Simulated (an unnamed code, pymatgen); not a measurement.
# ThGa2: a ladder of relaxations against experiment

The experiment: a structure determination of ThGa2 (Journal of the Less-Common Metals 104 15 1984; from the Crystallography Open Database) gives coordinates of symmetry I4_1/amd and, in the standard setting, a = 4.2470 Å, c = 14.7010 Å; the temperature isn't stated. Of 1 other database entry left by a screen for date, conditions and known doubts (one for each paper, copies merged, outliers from papers on other subjects dropped), 1 agrees within 0.3 % on the edges; its volume differs by -0.7 %. The database also has entries of this formula in P6/mmm, which weren't examined. The calculations give a static lattice, without the thermal and zero-point expansion that the measured cell holds, so a cell somewhat smaller than measured can be the better one. How near does each level of theory come, and at what cost?

Calculated with the unnamed code; plane-wave DFT, scalar-relativistic, without spin-orbit coupling; levels PBEsol, r2SCAN, r2SCAN-D4 and r2SCAN+rVV10, program as each step says.

### 1. The starting structure

The structure is tetragonal, space group I4_1/amd (No. 141). Conventional cell: a = 4.247 Å, b = 4.247 Å, c = 14.701 Å, α = 90.00°, β = 90.00°, γ = 90.00°. Nearest to Th lie 12 Ga at 3.24 Å. Nearest to Ga lie 3 Ga at 2.45 Å and 6 Th at 3.24 Å. Farther neighbours are not listed.

### 2. PBEsol, the base run

The work starts with PBEsol at the base settings of this series. The cutoff is 420 eV.

input.yaml

```yaml
crystal:
  lattice:
    - [-2.1235, 2.1235, 7.3505]
    - [2.1235, -2.1235, 7.3505]
    - [2.1235, 2.1235, -7.3505]
  atoms:
    - { symbol: Th, position: [0.0, 0.0, 0.0] }
    - { symbol: Th, position: [0.75, 0.25, 0.5] }
    - { symbol: Ga, position: [0.4166, 0.4166, 0.0] }
    - { symbol: Ga, position: [0.1666, 0.6666, 0.5] }
    - { symbol: Ga, position: [0.3334, 0.8334, 0.5] }
    - { symbol: Ga, position: [0.5834, 0.5834, 0.0] }
kpoints:
  mp_grid: { grid: [11, 11, 11] }
scf:
  occupations: { method: fermi_dirac, width: 0.05 }
hamiltonian:
  xc: pbesol
  pseudopotentials: { kind: paw, paw: { folder: soft_1 }, xc_functional: pbe }
relax:
  f_tol: 0.01
  max_steps: 60
  cell: { stress_tol: 0.02 }
output:
  forces: true
  stress: true
```

On the command line:

```sh
> dft run input.yaml --threads 2 --pin off --max-ram 4096MiB --backend cpu --events-out ev --progress --plain --runs-dir out
```

Numbers of over 12 decimals in the logs are rounded to 6 here.

The program printed:

```text
basis.fft_grid_basis auto: the FFT boxes are laid along the combinations [[1, 0, 1], [0, 1, 1], [0, 0, 1]] of the cell's own vectors, 4.247, 4.247 and 7.940 Å long. The dense box has 30×30×54 points. Along the cell's own vectors, as sized, it would have 54×54×54, 3.24 times as many. Of the 16 symmetry operations that the crystal satisfies within crystal.symmetry.tolerance (time reversal apart; of a slab, those that k [...]
Engine: dft, x86_64-unknown-linux-gnu
Pseudopotentials: kind: paw
Pseudopotential: Th, paw, valence charge 12, recommended cutoff 420 eV (normal), soft_1/Th.paw
Pseudopotential: Ga, paw, valence charge 13, recommended cutoff 420 eV (normal), soft_1/Ga.paw
Functional definition: PBEsol
  exchange = pbesol_x
  correlation = pbesol_c
Crystal: 6 atoms, lattice volume = 132.581 Å³
Basis set: ecut = 420 eV, 2593 PW (Γ), FFT grids on a1+a3, a2+a3, a3, exchange–correlation on 60×60×108 points (8 copies of the dense FFT grid, shifted against one another)
Bands: 46, of which v1, the nominal top of the filled ones, is band 38 counted from 1 (37 counted from 0)
Symmetry: 16 space group operations
Space group: I41/amd (ITA 141), of the structure as read, at distance tolerance 5.1e-5 Å
k-points: 126 of 1331
Non-local potential: Th, projectors of the file, l = 0: 3, l = 1: 2, l = 2: 2, l = 3: 3
Non-local potential: Ga, projectors of the file, l = 0: 2, l = 1: 2, l = 2: 3, l = 3: 1
PAW form: soft (Blöchl's): semilocal exchange-correlation on the pseudo side does not see the compensation charge
PAW frozen core: Th, regenerated for the run's functional, and the local potential with it (the file was generated under x = pbe(κ = 0.804, μ = 0.219515), c = pbe(β = 0.066725))
PAW frozen core: Ga, regenerated for the run's functional, and the local potential with it (the file was generated under x = pbe(κ = 0.804, μ = 0.219515), c = pbe(β = 0.066725))
PAW one-centre angular grid: Th, 590 points (default); XC on 64 Gauss nodes
PAW one-centre angular grid: Ga, 590 points (default); XC on 64 Gauss nodes
Initial density: superposition of atomic densities (chi_scale 0.1, normalization cell, long waves kept (reshape's long-wave potential 0.00 eV rms))
Initial wavefunctions: pseudopotential atomic-orbital guess
Functional: x = pbesol(κ = 0.804, μ = 0.123457), c = pbesol(β = 0.046)
SCF iter   1: F=—  HF=-41100.779219 eV  |F-HF|=—  |Δ(HF+E_count)|=         —  Δρ=3.91e-2  dr2=2.09e0  ethr=3.10e-3  ⟨swp⟩=5.0  Hψ=22441  notcnv=0
preconditioner: auto → Kerker (q_TF=auto, 2.487 Å⁻¹)  [metal: Δε(μ)=0.073 eV  Ē_g=12.355 eV  σ=0.050 eV  W_gap=0.35  n_scr=32 (ndim 8)  ℏωp=27.4 eV  f_vac=0.000  D(μ)=0.75/eV (n_scr^D=2)]
SCF iter   2: F=—  HF=-41100.164823 eV  |F-HF|=—  |Δ(HF+E_count)|=   6.14e-1  Δρ=2.17e-2  dr2=3.67e-1  ethr=2.74e-3  ⟨swp⟩=2.3  Hψ=11575  notcnv=0  defer=62
SCF iter   3: F=—  HF=-41100.123161 eV  |F-HF|=—  |Δ(HF+E_count)|=   4.17e-2  Δρ=1.27e-2  dr2=1.70e-1  ethr=4.82e-4  ⟨swp⟩=3.0  Hψ=11062  notcnv=0  defer=62
SCF iter   4: F=—  HF=-41100.126858 eV  |F-HF|=—  |Δ(HF+E_count)|=   3.70e-3  Δρ=2.76e-3  dr2=4.76e-3  ethr=2.24e-4  ⟨swp⟩=3.8  Hψ=12048  notcnv=0  defer=62
SCF iter   5: F=—  HF=-41100.126849 eV  |F-HF|=—  |Δ(HF+E_count)|=   8.32e-6  Δρ=3.32e-4  dr2=2.01e-4  ethr=6.26e-6  ⟨swp⟩=2.0  Hψ=6562  notcnv=0  defer=61
SCF iter   6: F=—  HF=-41100.126850 eV  |F-HF|=—  |Δ(HF+E_count)|=   4.16e-7  Δρ=1.09e-4  dr2=2.02e-5  ethr=2.64e-7  ⟨swp⟩=2.0  Hψ=9594  notcnv=0  defer=61
SCF iter   7: F=—  HF=-41100.126844 eV  |F-HF|=—  |Δ(HF+E_count)|=   5.33e-6  Δρ=2.20e-5  dr2=1.21e-6  ethr=2.66e-8  ⟨swp⟩=2.0  Hψ=10308  notcnv=0  defer=60
SCF iter   8: F=-41100.126844 eV  HF=-41100.126844 eV  |F-HF|=5.18e-8  |Δ(HF+E_count)|=   2.30e-7  Δρ=5.72e-6  dr2=8.61e-8  ethr=1.32e-10  ⟨swp⟩=3.6  Hψ=25826  notcnv=0
SCF 1 converged in 8 iterations: F = -41100.126844 eV  dr2 = 8.61e-8
  greatest PAW one-centre occupation: 0.994 electrons in one spin orbital (limit 2), on the Ga atom at site 5 (counted from 0), in its partial waves of l = 2
relax step   1: F+E_penalty+E_count = -41100.12684420 eV  Δ(F+E_penalty+E_count) = +0.000e0 eV  max|allowed force component| = 4.566e-2 eV/Å  Δτ_max = 0.0000 Å  P = -2.416 GPa  Ω = 132.581 Å³  (8 SCF iters, dr2 threshold 1.00e-7 eV, accepted)
[...]
relax step   2: F+E_penalty+E_count = -41100.14321392 eV  Δ(F+E_penalty+E_count) = -1.637e-2 eV  max|allowed force component| = 6.526e-3 eV/Å  Δτ_max = 0.0045 Å  P = +1.417 GPa  Ω = 127.683 Å³  energy of the carried Pulay correction = +6.557e-4 eV  (5 SCF iters, dr2 threshold 6.00e-7 eV, accepted)
[...]
relax step   3: F+E_penalty+E_count = -41100.15170908 eV  Δ(F+E_penalty+E_count) = -8.495e-3 eV  max|allowed force component| = 1.394e-2 eV/Å  Δτ_max = 0.0022 Å  P = +0.071 GPa  Ω = 129.348 Å³  energy of the carried Pulay correction = +4.301e-4 eV  (5 SCF iters, dr2 threshold 6.00e-7 eV, accepted)
[...]
relax step   4: F+E_penalty+E_count = -41100.15196569 eV  Δ(F+E_penalty+E_count) = -2.566e-4 eV  max|allowed force component| = 5.469e-3 eV/Å  Δτ_max = 0.0003 Å  P = +0.002 GPa  Ω = 129.411 Å³  energy of the carried Pulay correction = +4.216e-4 eV  (4 SCF iters, dr2 threshold 2.63e-7 eV, accepted)
[...]
relax step   5: F+E_penalty+E_count = -41100.15153111 eV  Δ(F+E_penalty+E_count) = +4.346e-4 eV  max|allowed force component| = 5.489e-3 eV/Å  Δτ_max = 0.0000 Å  P = +0.003 GPa  Ω = 129.411 Å³  stress off target by 1.48e-2 GPa  SCF on the basis re-selected at this cell (its energy is not comparable with the rows above)  (7 SCF iters)
basis re-selected at this cell: Δ(F+E_penalty+E_count) = +4.346e-4 eV, ΔP = +0.001 GPa vs the last step (what re-selecting the basis moved, of the pressure what is left beyond the Pulay correction that the steps carried, after the strain that the cell walked since its last selection, with what the two solves' SCF thresholds leave and, on support functions, any second-order correction that the steps lacked; it is no m [...]
SCF converged after 7 iterations
Free energy (F): -41100.151531 eV
Harris-Foulkes:  -41100.151531 eV  (|F-HF|=7.28e-12)
Internal energy: -41100.143730 eV  (E = F + TS)
E sigma→0 (E₀):  -41100.147631 eV
Entropy (-TS):   -0.007801 eV (-1.300 meV/atom)
Fermi energy:    13.457500 eV
--- Per-component energies (eV) ---
  E_band       = -10.810011
  E_kinetic    = 894.449167
  E_local      = -6262.381572  (includes V_loc(G=0)·N_el)
  E_nonlocal   = -75.210383
  E_hartree    = 3866.698482
  E_xc         = -1443.497301
  E_vxc        = -588.585411  (∫ρ·V_xc dr)
  E_paw        = -31145.431654  (= ΣΔE_a)
  E_vpaw       = -1712.477888  (= ΣTr[D̂ρ^β])
  E_aug_tail   = -0.000820  (compensation charges beyond the density's cutoff)
  E_ewald      = -6938.495779
  E_core_change = 3.726130  (= ΣΔE_core)
  E_smearing   = -0.007801  (= −TS)
  E_closure    = -0.000000  (closes the sum)
  Σ components = -41100.151531   (vs F -41100.151531, Δ=0.00e0)
--- Forces (eV/Å), atoms counted from 1 ---
  atom   1  Th    -0.00000000    -0.00000000     0.00000000
  atom   2  Th     0.00000000     0.00000000    -0.00000000
  atom   3  Ga    -0.00000000     0.00000000    -0.00548864
  atom   4  Ga     0.00000000     0.00000000    -0.00548864
  atom   5  Ga     0.00000000    -0.00000000     0.00548864
  atom   6  Ga    -0.00000000     0.00000000     0.00548864
  max |Σ_I F_I| component: 2.17e-17 eV/Å
--- Stress (GPa, compression-positive) ---
       -0.003092       0.000000       0.000000
        0.000000      -0.003092      -0.000000
        0.000000      -0.000000       0.014810
  P = ⅓ Tr σ = 0.0029 GPa (0.029 kbar)
--- Relaxed structure (4 steps of the walk, 4 accepted, 1 SCFs on fresh bases) ---
  F+E_penalty+E_count = -41100.15153111 eV   max|allowed force component| = 5.489e-3 eV/Å   (the final SCF, on the basis selected at the relaxed cell)
  cell:  # Å, volume = 129.4114 Å³
    - [-2.106842, 2.106842, 7.288677]
    - [2.106842, -2.106842, 7.288677]
    - [2.106842, 2.106842, -7.288677]
  atoms:
    - { symbol: Th, position: [0, 0, 0] }
    - { symbol: Th, position: [0.75, 0.250000, 0.5] }
    - { symbol: Ga, position: [0.416776, 0.416776, 0] }
    - { symbol: Ga, position: [0.166776, 0.666776, 0.5] }
    - { symbol: Ga, position: [0.333224, 0.833224, 0.5] }
    - { symbol: Ga, position: [0.583224, 0.583224, 0] }
```

The job ended after 1.8 min (2 threads of Intel Xeon Platinum 8375C at 2.90GHz (Ice Lake), shared host; peak memory 0.88 GiB; 3.5 min of CPU time).

The PAW files were generated with PBE; the program regenerates their frozen core and local potential for this functional.

The steps of the relaxation:

| step | energy less that of the first step (eV) | largest force component (eV/Å) | pressure (GPa) | volume (Å³) |
| --- | --- | --- | --- | --- |
| 1 | 0.0000 | 0.0457 | -2.42 | 132.58 |
| 2 | -0.0164 | 0.0065 | 1.42 | 127.68 |
| 3 | -0.0249 | 0.0139 | 0.07 | 129.35 |
| 4 | -0.0251 | 0.0055 | 0.00 | 129.41 |
| 5* | -0.0247 | 0.0055 | 0.00 | 129.41 |

Relaxation steps marked * repeat the geometry before them on a plane-wave basis chosen anew for their cell, so energy and pressure can jump there.

The run keeps the 16 symmetry operations that it works with, so distortions that break them were not tested.

| conventional cell, symmetrised | before | after | change |
| --- | --- | --- | --- |
| a (Å) | 4.247 | 4.214 | -0.8 % |
| b (Å) | 4.247 | 4.214 | -0.8 % |
| c (Å) | 14.701 | 14.577 | -0.8 % |
| volume (Å³/atom) | 22.10 | 21.57 | -2.4 % |

Final coordinates:

```cif
data_structure
_symmetry_space_group_name_H-M 'P 1'
_symmetry_Int_Tables_number 1
_cell_length_a 7.8742
_cell_length_b 7.8742
_cell_length_c 7.8742
_cell_angle_alpha 148.961
_cell_angle_beta 148.961
_cell_angle_gamma 44.468
_cell_volume 129.41
loop_
_atom_site_label
_atom_site_type_symbol
_atom_site_fract_x
_atom_site_fract_y
_atom_site_fract_z
_atom_site_occupancy
Th1 Th 0.00000 0.00000 0.00000 1
Th2 Th 0.75000 0.25000 0.50000 1
Ga3 Ga 0.41678 0.41678 0.00000 1
Ga4 Ga 0.16678 0.66678 0.50000 1
Ga5 Ga 0.33322 0.83322 0.50000 1
Ga6 Ga 0.58322 0.58322 0.00000 1
```

Conventional cell: a = 4.2137 Å (-0.78 %), c = 14.5773 Å (-0.84 %); volume 21.569 Å³ an atom.

PBEsol: volume error -2.4 %.

### 3. r2SCAN

The meta-GGA r2SCAN adds the kinetic-energy density and is more flexible than a GGA; it wants a higher cutoff. The cutoff is 500 eV.

input.yaml: that of step 2 with these lines changed.

```diff
@@ -17,4 +17,4 @@
 hamiltonian:
-  xc: pbesol
-  pseudopotentials: { kind: paw, paw: { folder: soft_1 }, xc_functional: pbe }
+  xc: r2scan
+  pseudopotentials: { kind: paw, paw: { folder: soft_1 } }
 relax:
```

The program printed:

```text
[...]
Crystal: 6 atoms, lattice volume = 132.581 Å³
Basis set: ecut = 500 eV, 3371 PW (Γ), FFT grids on a1+a3, a2+a3, a3, exchange–correlation on 128×128×240 points (64 copies of the dense FFT grid, shifted against one another)
Bands: 46, of which v1, the nominal top of the filled ones, is band 38 counted from 1 (37 counted from 0)
Symmetry: 16 space group operations
[...]
cell:  # Å, volume = 133.0785 Å³
    - [-2.132310, 2.132310, 7.317241]
    - [2.132310, -2.132310, 7.317241]
    - [2.132310, 2.132310, -7.317241]
  atoms:
    - { symbol: Th, position: [0, 0, 0] }
    - { symbol: Th, position: [0.75, 0.25, 0.5] }
    - { symbol: Ga, position: [0.416664, 0.416664, 0] }
    - { symbol: Ga, position: [0.166664, 0.666664, 0.5] }
    - { symbol: Ga, position: [0.333336, 0.833336, 0.5] }
    - { symbol: Ga, position: [0.583336, 0.583336, 0] }
[key lines of the parts left out:]
SCF converged after 7 iterations
Free energy (F): -41664.830499 eV
Fermi energy:    13.250305 eV
P = ⅓ Tr σ = 0.0012 GPa (0.012 kbar)
```

It took 3 min on 2 threads; peak memory 1.2 GiB.

The PAW files were generated with PBE; the program regenerates their frozen core for this functional.

Conventional cell: a = 4.2646 Å (+0.41 %), c = 14.6345 Å (-0.45 %); volume 22.180 Å³ an atom.

r2SCAN: volume error +0.4 %, against -2.4 % for PBEsol; the edges move by 1.21 % at most.

### 4. PBEsol, fixed cell

Holding the measured cell shows how hard the functional pushes on it, and relaxing the atoms shows whether the given positions are at rest.

input.yaml: that of step 3 with these lines changed.

```diff
@@ -17,4 +17,4 @@
 hamiltonian:
-  xc: r2scan
-  pseudopotentials: { kind: paw, paw: { folder: soft_1 } }
+  xc: pbesol
+  pseudopotentials: { kind: paw, paw: { folder: soft_1 }, xc_functional: pbe }
 relax:
@@ -22,3 +22,2 @@
   max_steps: 60
-  cell: { stress_tol: 0.02 }
 output:
```

The program printed:

```text
[...]
--- Relaxed structure (3 steps of the walk, 3 accepted, 0 SCFs on fresh bases) ---
  F+E_penalty+E_count = -41100.12708964 eV   max|allowed force component| = 6.509e-5 eV/Å
  atoms:
    - { symbol: Th, position: [0, 0, 0] }
    - { symbol: Th, position: [0.75, 0.250000, 0.5] }
    - { symbol: Ga, position: [0.416783, 0.416783, 0] }
    - { symbol: Ga, position: [0.166783, 0.666783, 0.5] }
    - { symbol: Ga, position: [0.333217, 0.833217, 0.5] }
    - { symbol: Ga, position: [0.583217, 0.583217, 0] }
[key lines of the parts left out:]
SCF converged after 3 iterations
Free energy (F): -41100.127090 eV
Fermi energy:    13.087529 eV
P = ⅓ Tr σ = -2.4142 GPa (-24.142 kbar)
```

The job ended after 34 s (2 threads; peak memory 0.85 GiB).

Fixed cell: the pressure is -2.4 GPa, so this level wants a smaller cell; atoms move by 0.003 Å at most.

(Part 1 of 2 ends here.)

[Logs are printed without paths, hosts, clocks, repeated set-up lines and the standing remarks that a program may print on its own settings, such as how far it seeks lower states.]

[Hosts, paths, dates, database ids (printed as entryN), source tags and the programs' standing remarks are cut or masked in the printed files.]

[Quantum ESPRESSO's closing line is left out.]
